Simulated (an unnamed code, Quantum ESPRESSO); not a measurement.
# BaZrO3 (Pm-3m): modes at Γ and the response to a field

Which modes does BaZrO3 (Pm-3m) have at the zone centre?

Program: Quantum ESPRESSO 7.5. Level of theory: DFT LDA, scalar-relativistic, plane waves, PseudoDojo norm-conserving pseudopotentials. Results are calculated unless marked as measured.

**What experiment says.**

“EXAFS study of lead-free relaxor ferroelectric BaTi(1-x)Zr(x)O3 at the Zr K-edge” (2006, arxiv:cond-mat/0602127) reports for BaZrO3, cubic perovskite, by X-ray diffraction (solid-state synthesised powder, 300 K): lattice constant a (cubic cell parameter) 4.192 ± 0.001 Å.

“Broadband dielectric spectroscopy of Ba(Zr,Ti)O3: dynamics of relaxors and diffuse ferroelectrics” (2013, arxiv:1312.3131) quotes from earlier work for BaZrO3, cubic perovskite (ceramic, earlier study, 300 K): static dielectric constant (static permittivity) about 36 [polycrystalline ceramic; value quoted from the authors' earlier paper].

### 1. Set-up

The structure is cubic, space group Pm-3m (No. 221). The conventional cell has a = 4.191 Å, b = 4.191 Å, c = 4.191 Å, α = 90.00°, β = 90.00°, γ = 90.00°. Nearest to Ba lie 12 O at 2.96 Å. Nearest to Zr lie 6 O at 2.10 Å. O has 2 Zr at 2.10 Å and 4 Ba at 2.96 Å nearest. Farther neighbours and most contacts between anions are not listed.

### 2. A probe with smearing

A cheap run with smearing and empty bands tells whether the crystal has a gap, which decides between fixed occupations and smearing later on.

Contents of probe.in:

```
&control
   calculation = 'scf'
   prefix = 'x'
   outdir = './tmp'
   pseudo_dir = './pseudo'
   tprnfor = .true.
   tstress = .true.
   verbosity = 'high'
/
&system
   ibrav = 0
   nat = 5
   ntyp = 3
   ecutwfc = 84.0
   occupations = 'smearing'
   smearing = 'gaussian'
   degauss = 0.01
/
&electrons
   conv_thr = 1.0d-07
   mixing_beta = 0.7
   electron_maxstep = 100
/
ATOMIC_SPECIES
 Ba    137.3270  Ba.upf
 Zr     91.2240  Zr.upf
 O      15.9990  O.upf
CELL_PARAMETERS angstrom
     4.191340000    0.000000000    0.000000000
     0.000000000    4.191340000    0.000000000
     0.000000000    0.000000000    4.191340000
ATOMIC_POSITIONS crystal
 Ba     0.000000000   0.000000000   0.000000000
 Zr     0.500000000   0.500000000   0.500000000
 O      0.000000000   0.500000000   0.500000000
 O      0.500000000   0.000000000   0.500000000
 O      0.500000000   0.500000000   0.000000000
K_POINTS automatic
 4 4 4 0 0 0
```

Started as:

```sh
$ OMP_NUM_THREADS=1 mpirun -n 4 pw.x -nk 4 -in probe.in > probe.out
```

The log of the run:

```text
[banners, grids, parts of the stress and lines that vanish by symmetry left out]
Program PWSCF v.7.5
     Message from routine setup:
     using ibrav=0 with symmetry is DISCOURAGED, use correct ibrav instead
[...]
kinetic-energy cutoff     =      84.0000  Ry
     charge density cutoff     =     336.0000  Ry
     scf convergence threshold =      1.0E-07
[...]
Exchange-correlation= SLA  PW   NOGX NOGC
                           (   1   4   0   0   0   0   0)
[...]
48 Sym. Ops., with inversion, found
[...]
(     0          1          0      )
                  (     0          0          1      )
[...]
(  0.0000000  1.0000000  0.0000000 )
                  (  0.0000000  0.0000000  1.0000000 )
[...]
(     0         -1          0      )
                  (     0          0          1      )
[...]
( -1.0000000  0.0000000  0.0000000 )
                  (  0.0000000  1.0000000  0.0000000 )
[...]
number of k points=    10  Gaussian smearing, width (Ry)=  0.0100
[...]
End of self-consistent calculation
[...]
the Fermi energy is    11.0385 ev
!    total energy              =    -257.52446475 Ry
[...]
convergence has been achieved in  10 iterations
[...]
atom    1 type  1   force =     0.00000000    0.00000000    0.00000000
     atom    2 type  2   force =     0.00000000    0.00000000    0.00000000
     atom    3 type  3   force =     0.00000000    0.00000000    0.00000000
     atom    4 type  3   force =     0.00000000    0.00000000    0.00000000
     atom    5 type  3   force =     0.00000000    0.00000000    0.00000000
[...]
Total force =     0.000000     Total SCF correction =     0.000000
[...]
total   stress  (Ry/bohr**3)                   (kbar)     P=      -49.18
[...]
XML data file, charge density, pseudopotentials, collected wavefunctions

   JOB DONE.
```

It took 5.4 s on 4 MPI ranks of Intel Xeon 6975P-C (Granite Rapids), shared host.

Numbers from this step:

```yaml
volume_per_atom: 14.73 Å³
pressure: -4.918 GPa
gap_on_the_k_mesh: 3.104 eV
```

A gap of 3.1 eV opens on this mesh, so the crystal is taken as an insulator; the start stands at -4.9 GPa.

### 3. Relaxing the cell and atoms

The relaxation runs at a cutoff a fifth above that of the response, since stress converges more slowly with the basis than frequencies do. Forces and stress are brought to rest with tight thresholds.

Contents of relax.in:

```
&control
   calculation = 'vc-relax'
   prefix = 'x'
   outdir = './tmp'
   pseudo_dir = './pseudo'
   tprnfor = .true.
   tstress = .true.
   forc_conv_thr = 2.0d-05
   etot_conv_thr = 1.0d-07
   nstep = 40
/
&system
   ibrav = 0
   nat = 5
   ntyp = 3
   ecutwfc = 101
   occupations = 'fixed'
   nbnd = 22
/
&electrons
   conv_thr = 1.0d-11
   mixing_beta = 0.7
   electron_maxstep = 100
/
&ions
/
&cell
   press_conv_thr = 0.2
/
ATOMIC_SPECIES
 Ba    137.3270  Ba.upf
 Zr     91.2240  Zr.upf
 O      15.9990  O.upf
CELL_PARAMETERS angstrom
     4.191340000    0.000000000    0.000000000
     0.000000000    4.191340000    0.000000000
     0.000000000    0.000000000    4.191340000
ATOMIC_POSITIONS crystal
 Ba     0.000000000   0.000000000   0.000000000
 Zr     0.500000000   0.500000000   0.500000000
 O      0.000000000   0.500000000   0.500000000
 O      0.500000000   0.000000000   0.500000000
 O      0.500000000   0.500000000   0.000000000
K_POINTS automatic
 6 6 6 0 0 0
```

Started as:

```sh
$ OMP_NUM_THREADS=1 mpirun -n 4 pw.x -nk 4 -in relax.in > relax.out
```

The log of the run:

```text
[banners, grids, parts of the stress and lines that vanish by symmetry left out]
[banner, memory and clock lines left out]
Program PWSCF v.7.5

[...]
kinetic-energy cutoff     =     101.0000  Ry
     charge density cutoff     =     404.0000  Ry
     scf convergence threshold =      1.0E-11
[...]
energy convergence thresh.=      1.0E-07
     force convergence thresh. =      2.0E-05
     press convergence thresh. =      2.0E-01
     Exchange-correlation= SLA  PW   NOGX NOGC
                           (   1   4   0   0   0   0   0)
[...]
48 Sym. Ops., with inversion, found
[...]
number of k points=    20
[...]
End of self-consistent calculation
[...]
highest occupied, lowest unoccupied level (ev):     9.5476   12.6578
!    total energy              =    -257.52526315 Ry
[...]
convergence has been achieved in  14 iterations
[...]
atom    1 type  1   force =     0.00000000    0.00000000    0.00000000
     atom    2 type  2   force =     0.00000000    0.00000000    0.00000000
     atom    3 type  3   force =     0.00000000    0.00000000    0.00000000
     atom    4 type  3   force =     0.00000000    0.00000000    0.00000000
     atom    5 type  3   force =     0.00000000    0.00000000    0.00000000
     Total force =     0.000000     Total SCF correction =     0.000000
[...]
total   stress  (Ry/bohr**3)                   (kbar)     P=      -49.11
[...]
number of bfgs steps    =   0
[...]
CELL_PARAMETERS (angstrom)
[...]
ATOMIC_POSITIONS (crystal)
Ba               0.0000000000        0.0000000000        0.0000000000
Zr               0.5000000000        0.5000000000        0.5000000000
O                0.0000000000        0.5000000000        0.5000000000
O                0.5000000000        0.0000000000        0.5000000000
[...]
New effective cutoffs (rho, wfc):  410.20  102.69
[...]
End of self-consistent calculation
[...]
highest occupied, lowest unoccupied level (ev):     9.8860   13.0489
!    total energy              =    -257.52771401 Ry
[...]
convergence has been achieved in   9 iterations
[...]
atom    1 type  1   force =     0.00000000    0.00000000    0.00000000
     atom    2 type  2   force =     0.00000000    0.00000000    0.00000000
     atom    3 type  3   force =     0.00000000    0.00000000    0.00000000
     atom    4 type  3   force =     0.00000000    0.00000000    0.00000000
     atom    5 type  3   force =     0.00000000    0.00000000    0.00000000
     Total force =     0.000000     Total SCF correction =     0.000000
[...]
total   stress  (Ry/bohr**3)                   (kbar)     P=       -8.39
[...]
number of bfgs steps    =   1
[...]
CELL_PARAMETERS (angstrom)
[...]
ATOMIC_POSITIONS (crystal)
[...]
New effective cutoffs (rho, wfc):  411.60  103.04
[...]
End of self-consistent calculation
[...]
highest occupied, lowest unoccupied level (ev):     9.9557   13.1291
!    total energy              =    -257.52778100 Ry
[...]
convergence has been achieved in  10 iterations
[...]
atom    1 type  1   force =     0.00000000    0.00000000    0.00000000
     atom    2 type  2   force =     0.00000000    0.00000000    0.00000000
     atom    3 type  3   force =     0.00000000    0.00000000    0.00000000
     atom    4 type  3   force =     0.00000000    0.00000000    0.00000000
[...]
Total force =     0.000000     Total SCF correction =     0.000000
[...]
total   stress  (Ry/bohr**3)                   (kbar)     P=        0.45
[...]
number of bfgs steps    =   2
[...]
CELL_PARAMETERS (angstrom)
[...]
ATOMIC_POSITIONS (crystal)
[...]
New effective cutoffs (rho, wfc):  411.53  103.02
[...]
End of self-consistent calculation
[...]
highest occupied, lowest unoccupied level (ev):     9.9521   13.1250
!    total energy              =    -257.52778118 Ry
[...]
convergence has been achieved in   6 iterations
[...]
Total force =     0.000000     Total SCF correction =     0.000000
[...]
total   stress  (Ry/bohr**3)                   (kbar)     P=       -0.00
[...]
number of bfgs steps    =   3
[...]
small trust_radius: resetting bfgs history
[...]
CELL_PARAMETERS (angstrom)
[...]
ATOMIC_POSITIONS (crystal)
[...]
New effective cutoffs (rho, wfc):  411.53  103.02
[...]
End of self-consistent calculation
[...]
highest occupied, lowest unoccupied level (ev):     9.9522   13.1250
!    total energy              =    -257.52778118 Ry
[...]
convergence has been achieved in   3 iterations
[...]
atom    3 type  3   force =     0.00000000    0.00000000    0.00000000
     atom    4 type  3   force =     0.00000000    0.00000000    0.00000000
     atom    5 type  3   force =     0.00000000    0.00000000    0.00000000
     Total force =     0.000000     Total SCF correction =     0.000000
[...]
total   stress  (Ry/bohr**3)                   (kbar)     P=       -0.00
[...]
bfgs converged in   5 scf cycles and   4 bfgs steps
[...]
End of BFGS Geometry Optimization
     Final enthalpy           =    -257.5277811845 Ry
     File ./tmp/x.bfgs deleted, as requested
[...]
CELL_PARAMETERS (angstrom)
[...]
ATOMIC_POSITIONS (crystal)
[...]
O                0.5000000000        0.0000000000        0.5000000000
O                0.5000000000        0.5000000000        0.0000000000
[...]
Final scf calculation at the relaxed structure.
[...]
kinetic-energy cutoff     =     101.0000  Ry
     charge density cutoff     =     404.0000  Ry
     scf convergence threshold =      1.0E-13
[...]
press convergence thresh. =      2.0E-01
     Exchange-correlation= SLA  PW   NOGX NOGC
                           (   1   4   0   0   0   0   0)
[...]
48 Sym. Ops., with inversion, found
[...]
number of k points=    20
[...]
End of self-consistent calculation
[...]
highest occupied, lowest unoccupied level (ev):     9.9522   13.1250
!    total energy              =    -257.52777711 Ry
[...]
convergence has been achieved in  18 iterations
[...]
atom    1 type  1   force =     0.00000000    0.00000000    0.00000000
     atom    2 type  2   force =     0.00000000    0.00000000    0.00000000
     atom    3 type  3   force =     0.00000000    0.00000000    0.00000000
     atom    4 type  3   force =     0.00000000    0.00000000    0.00000000
     atom    5 type  3   force =     0.00000000    0.00000000    0.00000000
     Total force =     0.000000     Total SCF correction =     0.000000
[...]
total   stress  (Ry/bohr**3)                   (kbar)     P=        0.00
[...]
XML data file, charge density, pseudopotentials, collected wavefunctions
```

Wall time 54 s (4 MPI ranks).

Step by step:

| step | energy less that of the first step (eV) | largest force (eV/Å) | pressure (GPa) | volume (Å³) |
| --- | --- | --- | --- | --- |
| 1 | 0.0000 | 0.0000 | -4.91 | 73.63 |
| 2 | -0.0333 | 0.0000 | -0.84 | 71.80 |
| 3 | -0.0343 | 0.0000 | 0.04 | 71.44 |
| 4 | -0.0343 | 0.0000 | 0.00 | 71.46 |
| 5 | -0.0343 | 0.0000 | 0.00 | 71.46 |
| 6 | -0.0342 | 0.0000 | 0.00 | 71.46 |

```csv
"conventional cell, symmetrised",before,after,change
a (Å),4.191,4.150,-1.0 %
b (Å),4.191,4.150,-1.0 %
c (Å),4.191,4.150,-1.0 %
volume (Å³/atom),14.73,14.29,-3.0 %
```

The relaxed structure:

```cif
data_structure
_symmetry_space_group_name_H-M 'P 1'
_symmetry_Int_Tables_number 1
_cell_length_a 4.1496
_cell_length_b 4.1496
_cell_length_c 4.1496
_cell_angle_alpha 90.000
_cell_angle_beta 90.000
_cell_angle_gamma 90.000
_cell_volume 71.46
loop_
_atom_site_label
_atom_site_type_symbol
_atom_site_fract_x
_atom_site_fract_y
_atom_site_fract_z
_atom_site_occupancy
Ba1 Ba 0.00000 0.00000 0.00000 1
Zr2 Zr 0.50000 0.50000 0.50000 1
O3 O 0.00000 0.50000 0.50000 1
O4 O 0.50000 0.00000 0.50000 1
O5 O 0.50000 0.50000 0.00000 1
```

The last row of the table of steps is pw.x's closing run on a basis chosen anew for the final cell, so its energy can jump.

Numbers from this step:

```
volume per atom   : 14.29 Å³
pressure          : 0 GPa
gap on the k-mesh : 3.173 eV
```

The volume changes by -3.0 % from the cell with which this run began.

### 4. Self-consistent run for the response

Perturbation theory inherits every error of the wavefunctions, so the threshold is set near the limit of the arithmetic. With a gap, occupations are fixed, which also allows the response to an electric field.

Contents of scf.in:

```
&control
   calculation = 'scf'
   prefix = 'x'
   outdir = './tmp'
   pseudo_dir = './pseudo'
   tprnfor = .true.
   tstress = .true.
/
&system
   ibrav = 0
   nat = 5
   ntyp = 3
   ecutwfc = 84.0
   occupations = 'fixed'
   nbnd = 22
/
&electrons
   conv_thr = 1.0d-12
   mixing_beta = 0.7
   electron_maxstep = 100
/
ATOMIC_SPECIES
 Ba    137.3270  Ba.upf
 Zr     91.2240  Zr.upf
 O      15.9990  O.upf
CELL_PARAMETERS angstrom
     4.149645170    0.000000000    0.000000000
     0.000000000    4.149645170    0.000000000
     0.000000000    0.000000000    4.149645170
ATOMIC_POSITIONS crystal
 Ba     0.000000000   0.000000000   0.000000000
 Zr     0.500000000   0.500000000   0.500000000
 O      0.000000000   0.500000000   0.500000000
 O      0.500000000   0.000000000   0.500000000
 O      0.500000000   0.500000000   0.000000000
K_POINTS automatic
 6 6 6 0 0 0
```

Started as:

```sh
$ OMP_NUM_THREADS=1 mpirun -n 4 pw.x -nk 4 -in scf.in > scf.out
```

The log of the run:

```text
[banners, grids, parts of the stress and lines that vanish by symmetry left out]
[banner, memory and clock lines left out]
Program PWSCF v.7.5

[...]
kinetic-energy cutoff     =      84.0000  Ry
     charge density cutoff     =     336.0000  Ry
     scf convergence threshold =      1.0E-12
[...]
Exchange-correlation= SLA  PW   NOGX NOGC
                           (   1   4   0   0   0   0   0)
[...]
48 Sym. Ops., with inversion, found
[...]
number of k points=    20
[...]
End of self-consistent calculation
[...]
highest occupied, lowest unoccupied level (ev):     9.9521   13.1251
!    total energy              =    -257.52771792 Ry
[...]
convergence has been achieved in  16 iterations
[...]
atom    1 type  1   force =     0.00000000    0.00000000    0.00000000
     atom    2 type  2   force =     0.00000000    0.00000000    0.00000000
     atom    3 type  3   force =     0.00000000    0.00000000    0.00000000
     atom    4 type  3   force =     0.00000000    0.00000000    0.00000000
     atom    5 type  3   force =     0.00000000    0.00000000    0.00000000
     Total force =     0.000000     Total SCF correction =     0.000000
[...]
total   stress  (Ry/bohr**3)                   (kbar)     P=       -0.29
[...]
XML data file, charge density, pseudopotentials, collected wavefunctions
```

Wall time 12 s (4 MPI ranks); 45 s of CPU time.

Read from the output:

| Property | Result |
| --- | --- |
| pressure | -0.02900 GPa |

The cell stands at -0.029 GPa, close enough for phonons.

[end of part 1 of 3]

[Host names and launcher messages were left out of these logs when they were recorded.]

[Logs are printed without paths, hosts, clocks, repeated set-up lines and the standing remarks that a program may print on its own settings, such as how far it seeks lower states.]

[Hosts, paths, dates, database ids (printed as entryN), source tags and the programs' standing remarks are cut or masked in the printed files.]
